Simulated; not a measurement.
## Dielectric response of GaP (110) films

Wanted: ε of zincblende GaP (110) by finite fields on slabs, and the band edges against the vacuum where run.

Program: an electronic-structure code. Level of theory: plane-wave DFT, PBE, built-in PAW, in the first sound run; inputs show where later runs differ. Results are calculated unless marked as measured.

The experiments to compare with:

“Temperature dependence of the optical phonon reflection band in GaP” (2021, arxiv:2105.06662) quotes from earlier work for GaP, zinc blende (literature value (Refs. 34, 36)): static dielectric constant (static dielectric constant (paper prints symbol eps_inf but compares …) 11.147 [Literature value printed with the symbol eps_inf, but compared with the static constant …].

Report form: the programs' logs are mostly left out.

## 1. Starting point

The cell holds 10 atoms: 5 Ga and 5 P. Its edges and angles: a = 3.854 Å, b = 5.450 Å, c = 25.707 Å, α = 90.0°, β = 90.0°, γ = 90.0°. It derives from GaP (zincblende GaP). Vacuum lies along c.

## 2. Relaxation, 10 atoms, units 5

The structure is relaxed first, because levels and dipoles at a surface follow the positions of the outer atoms.

input.yaml

```yaml
crystal:
  lattice:
    - [3.85373196, 0.0, 0.0]
    - [0.0, 5.45, 0.0]
    - [0.0, 0.0, 25.7074639149]
  atoms:
    - { symbol: Ga, position: [0.5, 0.5, 0.3500928769] }
    - { symbol: P, position: [0.0, 0.75, 0.3500928769] }
    - { symbol: Ga, position: [0.0, 0.0, 0.4250464385] }
    - { symbol: P, position: [0.5, 0.25, 0.4250464385] }
    - { symbol: Ga, position: [0.5, 0.5, 0.5] }
    - { symbol: P, position: [0.0, 0.75, 0.5] }
    - { symbol: Ga, position: [0.0, 0.0, 0.5749535615] }
    - { symbol: P, position: [0.5, 0.25, 0.5749535615] }
    - { symbol: Ga, position: [0.5, 0.5, 0.6499071231] }
    - { symbol: P, position: [0.0, 0.75, 0.6499071231] }
kpoints:
  mp_grid: { grid: [8, 6, 1] }
hamiltonian:
  xc: pbe
scf:
  occupations: { method: fixed }
  convergence: { dr2_threshold: 1.0e-09 }
efield:
  axis: 3
  dipole_correction: true
  ramp_position: 0.97
  ramp_width: 0.06
relax:
  f_tol: 0.003
  max_steps: 100
output:
  write_potential: true
  write_density: true
  volumetric_format: npy
```

Launch:

```sh
> dft run input.yaml --threads 8 --pin off --max-ram 12288MiB --backend cpu --events-out ev --progress --plain --runs-dir out
```

The job ended after 40 s (8 threads of Arm Neoverse V2, shared host; peak memory 1.6 GiB; 5.1 min of CPU time).

Step by step:

```
step  energy less that of the first step (eV)  largest force component (eV/Å)
   1                                   0.0000                          1.5293
   2                                  -1.0365                          0.8485
   3                                  -1.3768                          0.3232
   4                                  -1.3835                          0.2941
   5                                  -1.4030                          0.0218
   6                                  -1.4032                          0.0017
```

Forces are held to the 2 operations that the run works with; a distortion that breaks them can't arise in this run.

The atoms that moved most (Å):

```
atom     dx      dy      dz  length
 Ga1  0.000   0.274   0.347   0.442
 Ga9  0.000   0.274  -0.347   0.442
  P2  0.000   0.065  -0.276   0.284
 P10  0.000   0.065   0.276   0.284
 Ga7  0.000  -0.135   0.102   0.169
 Ga3  0.000  -0.135  -0.102   0.169
  P8  0.000  -0.115   0.026   0.118
  P4  0.000  -0.115  -0.026   0.118
```

Numbers from this step:

```yaml
gap_on_the_k_mesh: 0.9722 eV
dipole_along_the_normal: -3.24e-5 e·Å
ionisation_energy_upper_face: 5.257 eV
electron_affinity_upper_face: 4.285 eV
```

Running mean over 1.927 Å of the planar mean; the ramp of the sawtooth is left out. Table of electron's electrostatic potential energy less the highest filled level by z:

```
z (Å)  electron's electrostatic potential energy less the highest filled level (eV)
  3.0                                                                          5.26
  3.5                                                                          5.26
  4.0                                                                          5.26
  4.5                                                                          5.26
  5.0                                                                          5.26
  5.5                                                                          5.25
  6.0                                                                          5.23
  6.5                                                                          5.13
  7.0                                                                          4.75
  7.5                                                                          3.37
  8.0                                                                         0.835
  8.5                                                                         -1.45
  9.0                                                                         -2.79
  9.5                                                                         -3.35
 10.0                                                                         -3.75
 10.5                                                                         -4.16
 11.0                                                                         -3.85
 11.5                                                                         -3.44
 12.0                                                                         -3.30
 12.5                                                                         -3.37
 13.0                                                                         -3.42
 13.5                                                                         -3.31
 14.0                                                                         -3.35
 14.5                                                                         -3.65
 15.0                                                                         -4.13
 15.5                                                                         -3.96
 16.0                                                                         -3.50
 16.5                                                                         -3.08
 17.0                                                                         -2.11
 17.5                                                                        -0.226
 18.0                                                                          2.41
 18.5                                                                          4.34
 19.0                                                                          5.03
 19.5                                                                          5.20
 20.0                                                                          5.24
 20.5                                                                          5.25
 21.0                                                                          5.26
 21.5                                                                          5.26
 22.0                                                                          5.26
 22.5                                                                          5.26
```

The relaxation took 6 steps and lowered the energy by 1.4 eV; the largest force on the free atoms ends at 0.0017 eV/Å.

The gap is 0.97 eV, with the valence edge 5.26 eV and the conduction edge 4.28 eV under the upper vacuum level.

## 3. Single point on the relaxed film, 10 atoms, units 5

The film was relaxed beforehand; a single point on the relaxed positions gives its levels and potential.

input.yaml, the sections that differ from step 2:

```yaml
crystal:
  lattice:
    - [3.85373196, 0.0, 0.0]
    - [0.0, 5.45, 0.0]
    - [0.0, 0.0, 25.7074639149]
  atoms:
    - { symbol: Ga, position: [0.5, 0.5501887073, 0.3635895297] }
    - { symbol: P, position: [0.0, 0.761957409, 0.3393379472] }
    - { symbol: Ga, position: [0.0, -0.0247747348, 0.4210707271] }
    - { symbol: P, position: [0.5, 0.2289459076, 0.4240515642] }
    - { symbol: Ga, position: [0.5, 0.4808343768, 0.4999999998] }
    - { symbol: P, position: [0.0, 0.7365311024, 0.5000000012] }
    - { symbol: Ga, position: [0.0, -0.0247747432, 0.5789292722] }
    - { symbol: P, position: [0.5, 0.2289458975, 0.5759484377] }
    - { symbol: Ga, position: [0.5, 0.5501886883, 0.636410469] }
    - { symbol: P, position: [0.0, 0.761957389, 0.660662052] }
output:
  eigenvalues: true
  write_potential: true
  write_density: true
  volumetric_format: npy
# kpoints, hamiltonian, scf, efield: as in step 2
# relax: removed
```

The job ended after 10 s (8 threads; peak memory 1.7 GiB; 80 s of CPU time).

Numbers from this step:

```
dipole along the normal : -2.76e-6 e·Å
```

Running mean over 1.927 Å of the planar mean; the ramp of the sawtooth is left out. Electron's electrostatic potential energy less the highest filled level against z:

(Unchanged from step 2.)

The gap is 0.97 eV, with the valence edge 5.26 eV and the conduction edge 4.28 eV under the upper vacuum level.

## 4. Single point, 10 atoms, units 5, field 0.05 V/Å

A sawtooth potential applies the field, turning back in the middle of the vacuum. With the dipole correction the typed value is the field outside the slab. The induced dipole is small, so the SCF threshold is tight.

input.yaml, as its differences from that of step 3:

```diff
@@ -22,3 +22,3 @@
   occupations: { method: fixed }
-  convergence: { dr2_threshold: 1.0e-09 }
+  convergence: { dr2_threshold: 1.0e-10 }
 efield:
@@ -28,4 +28,4 @@
   ramp_width: 0.06
+  amplitude: 0.05
 output:
-  eigenvalues: true
   write_potential: true
```

It took 11 s on 8 threads; peak memory 1.7 GiB.

Numbers from this step:

| Property | Result |
| --- | --- |
| gap on the k-mesh | 0.9715 eV |
| dipole along the normal | 0.05564 e·Å |

The dipole is 0.0556 e·Å, and the gap on the mesh 0.972 eV.

## 5. Single point, 10 atoms, units 5, field -0.05 V/Å

input.yaml, as its differences from that of step 4:

```diff
@@ -28,3 +28,3 @@
   ramp_width: 0.06
-  amplitude: 0.05
+  amplitude: -0.05
 output:
```

It took 11 s on 8 threads; peak memory 1.7 GiB.

The dipole is -0.0556 e·Å, and the gap on the mesh 0.972 eV.

## 6. Response with the atoms held, 10 atoms, units 5

This step: plane-wave DFT, PBE, built-in PAW; response to a field along the normal, atoms held.

The two fields give this film's response with the atoms held: the electronic part.

Numbers from this step:

- equivalent conductor thickness p/(ε₀AE): 9.588 Å
- distance between the outer atoms: 8.260 Å
- thickness: 9.634 Å
- inner field over outer field: 0.08512
- local ε in the middle: 11.75

Local field over the applied field, running mean. From the potentials at -0.05 and 0.05 V/Å; running mean over 1.927 Å, taken twice. The local field over applied field by z:

z (Å), local field over applied field and a bar:
```
        4      0.999 ##############################
        5      0.991 ##############################
        6      0.939 ############################
        7      0.751 ######################
        8      0.432 ###########
        9      0.169 ###
       10      0.080 
       11      0.084 
       12      0.086 
       13      0.084 
       14      0.087 
       15      0.080 
       16      0.090 
       17      0.228 #####
       18      0.530 ###############
       19      0.824 ########################
       20      0.964 #############################
       21      0.995 ##############################
```

Electrons, planar mean, per unit field. Table of induced electron density by z:

z (Å), induced electron density (e/Å³ per V/Å) and a bar from the least value:
```
      4.0    0.00000 ################
      4.5    0.00001 ################
      5.0    0.00003 ################
      5.5    0.00010 ################
      6.0    0.00026 #################
      6.5    0.00067 ###################
      7.0    0.00154 #######################
      7.5    0.00276 ##############################
      8.0    0.00284 ##############################
      8.5    0.00122 ######################
      9.0    0.00079 ####################
      9.5    0.00063 ###################
     10.0   -0.00049 #############
     10.5   -0.00054 #############
     11.0   -0.00010 ###############
     11.5    0.00061 ###################
     12.0   -0.00009 ###############
     12.5   -0.00043 #############
     13.0    0.00016 ################
     13.5    0.00043 ##################
     14.0   -0.00047 #############
     14.5   -0.00029 ##############
     15.0    0.00029 #################
     15.5    0.00070 ###################
     16.0   -0.00015 ###############
     16.5   -0.00091 ###########
     17.0   -0.00080 ############
     17.5   -0.00219 ####
     18.0   -0.00307 
     18.5   -0.00205 #####
     19.0   -0.00096 ###########
     19.5   -0.00039 ##############
     20.0   -0.00015 ###############
     20.5   -0.00005 ###############
     21.0   -0.00002 ################
     21.5   -0.00001 ################
```

By hand: between -0.05 and 0.05 V/Å the dipole changes by 0.1113 e·Å, a slope of 1.113 e·Å²/V. A perfect conductor of thickness t has p = ε₀AEt, so t = 180.95 × 1.113 / 21.003 = 9.59 Å (e/ε₀ = 180.95 V·Å, A in Å²).

The induced dipole is that of a conductor 9.59 Å thick.

## 7. Relaxing in the field, 10 atoms, field 0.05 V/Å

This step: plane-wave DFT, PBE, built-in PAW.

Now the atoms may follow the field. A weak field makes forces of meV/Å to tens of meV/Å, so the force tolerance is set well below the usual one.

input.yaml, as its differences from that of step 5:

```diff
@@ -28,3 +28,6 @@
   ramp_width: 0.06
-  amplitude: -0.05
+  amplitude: 0.05
+relax:
+  f_tol: 0.0006
+  max_steps: 70
 output:
```

The job ended after 21 s (8 threads; peak memory 1.6 GiB).

No atom moved by 0.005 Å in the relaxation.

Numbers from this step:

```
gap on the k-mesh       : 0.9712 eV
dipole along the normal : 0.05657 e·Å
```

The relaxation took 3 steps and lowered the energy by 2.4e-5 eV; the largest force on the free atoms ends at 3.3e-4 eV/Å.

The dipole is 0.0566 e·Å, and the gap on the mesh 0.971 eV.

## 8. Field on, atoms free, 10 atoms, field -0.05 V/Å

The opposite sign, again from the field-free geometry; the difference of the two cancels what relaxes without a field.

input.yaml, as its differences from that of step 7:

```diff
@@ -28,3 +28,3 @@
   ramp_width: 0.06
-  amplitude: 0.05
+  amplitude: -0.05
 relax:
```

Elapsed: 21 s, on 8 threads; peak memory 1.6 GiB; 2.7 min of CPU time.

Hardly anything moved in the relaxation; the energy changed by under 0.2 meV an atom.

The relaxation took 3 steps and lowered the energy by 2.4e-5 eV; the largest force on the free atoms ends at 3.3e-4 eV/Å.

The dipole is -0.0566 e·Å, and the gap on the mesh 0.971 eV.

## 9. Response with the atoms relaxed, 10 atoms, units 5

This step: plane-wave DFT, PBE, built-in PAW; response to a field along the normal, atoms relaxed.

The two relaxed runs give the static response.

Numbers from this step:

```
equivalent conductor thickness p/(ε₀AE) : 9.748 Å
distance between the outer atoms        : 8.261 Å
inner field over outer field            : 0.08518
local ε in the middle                   : 11.74
```

Local field over the applied field, running mean. From the potentials at -0.05 and 0.05 V/Å; running mean over 1.927 Å, taken twice. Table of local field over applied field by z:

z (Å), local field over applied field and a bar:
```
      4.0      0.999 ##############################
      4.5      0.997 ##############################
      5.0      0.991 ##############################
      5.5      0.974 #############################
      6.0      0.934 ############################
      6.5      0.853 #########################
      7.0      0.742 ######################
      7.5      0.602 ##################
      8.0      0.443 #############
      8.5      0.298 ########
      9.0      0.166 ####
      9.5      0.074 #
     10.0      0.041 
     10.5      0.037 
     11.0      0.050 
     11.5      0.072 #
     12.0      0.078 #
     12.5      0.088 ##
     13.0      0.093 ##
     13.5      0.080 #
     14.0      0.077 #
     14.5      0.060 #
     15.0      0.040 
     15.5      0.038 
     16.0      0.054 #
     16.5      0.121 ###
     17.0      0.240 ######
     17.5      0.381 ###########
     18.0      0.537 ################
     18.5      0.687 ####################
     19.0      0.811 ########################
     19.5      0.905 ###########################
     20.0      0.961 #############################
     20.5      0.985 ##############################
     21.0      0.995 ##############################
     21.5      0.998 ##############################
```

The induced dipole is that of a conductor 9.75 Å thick.

## 10. Relaxation, 16 atoms, units 8

This step: plane-wave DFT, PBE, built-in PAW.

System of this step: GaP (110), 8 units. The cell holds 16 atoms: 8 Ga and 8 P. Cell: a = 3.854 Å, b = 5.450 Å, c = 31.488 Å, α = 90.0°, β = 90.0°, γ = 90.0°. It derives from GaP (zincblende GaP). Vacuum lies along c.

The next thickness, treated alike, so that differences show the interior and the faces cancel.

input.yaml

```yaml
crystal:
  lattice:
    - [3.85373196, 0.0, 0.0]
    - [0.0, 5.45, 0.0]
    - [0.0, 0.0, 31.4880618511]
  atoms:
    - { symbol: Ga, position: [0.5, 0.5, 0.2858226093] }
    - { symbol: P, position: [0.0, 0.75, 0.2858226093] }
    - { symbol: Ga, position: [0.0, 0.0, 0.3470161495] }
    - { symbol: P, position: [0.5, 0.25, 0.3470161495] }
    - { symbol: Ga, position: [0.5, 0.5, 0.4082096897] }
    - { symbol: P, position: [0.0, 0.75, 0.4082096897] }
    - { symbol: Ga, position: [0.0, 0.0, 0.4694032299] }
    - { symbol: P, position: [0.5, 0.25, 0.4694032299] }
    - { symbol: Ga, position: [0.5, 0.5, 0.5305967701] }
    - { symbol: P, position: [0.0, 0.75, 0.5305967701] }
    - { symbol: Ga, position: [0.0, 0.0, 0.5917903103] }
    - { symbol: P, position: [0.5, 0.25, 0.5917903103] }
    - { symbol: Ga, position: [0.5, 0.5, 0.6529838505] }
    - { symbol: P, position: [0.0, 0.75, 0.6529838505] }
    - { symbol: Ga, position: [0.0, 0.0, 0.7141773907] }
    - { symbol: P, position: [0.5, 0.25, 0.7141773907] }
kpoints:
  mp_grid: { grid: [8, 6, 1] }
hamiltonian:
  xc: pbe
scf:
  occupations: { method: fixed }
  convergence: { dr2_threshold: 1.0e-09 }
efield:
  axis: 3
  dipole_correction: true
  ramp_position: 0.97
  ramp_width: 0.06
relax:
  f_tol: 0.003
  max_steps: 100
output:
  write_potential: true
  write_density: true
  volumetric_format: npy
```

Run time: 98 s. Hardware: 8 threads; peak memory 2.7 GiB; 13 min of CPU time.

The steps of the relaxation:

```
step  energy less that of the first step (eV)  largest force component (eV/Å)
   1                                   0.0000                          1.4772
   2                                  -0.9901                          0.8377
   3                                  -1.3554                          0.2461
   4                                  -1.3860                          0.2183
   5                                  -1.3936                          0.0222
   6                                  -1.3937                          0.0034
   7                                  -1.3937                          0.0008
```

The run keeps the 2 symmetry operations that it works with, so distortions that break them were not tested.

The atoms that moved most (Å):

```
atom     dx      dy      dz  length
 Ga1  0.000   0.310   0.309   0.438
Ga15  0.000   0.310  -0.309   0.438
  P2  0.000   0.097  -0.329   0.343
 P16  0.000   0.097   0.329   0.343
 Ga3  0.000  -0.090  -0.166   0.189
Ga13  0.000  -0.090   0.166   0.189
 P14  0.000  -0.073   0.055   0.091
  P4  0.000  -0.073  -0.055   0.091
```

The relaxation took 7 steps and lowered the energy by 1.4 eV; the largest force on the free atoms ends at 8.4e-4 eV/Å.

The gap is 1.10 eV, with the valence edge 5.23 eV and the conduction edge 4.13 eV under the upper vacuum level.

[end of part 1 of 3]

[Logs are printed without paths, hosts, clocks, repeated set-up lines and the standing remarks that a program may print on its own settings, such as how far it seeks lower states.]

[Hosts, paths, dates, database ids (printed as entryN), source tags and the programs' standing remarks are cut or masked in the printed files.]

[Maps of the electrostatic potential energy from the program leave out the sawtooth potential of an applied field or a dipole correction, so their vacuum need not be flat; planar profiles and work functions include it.]
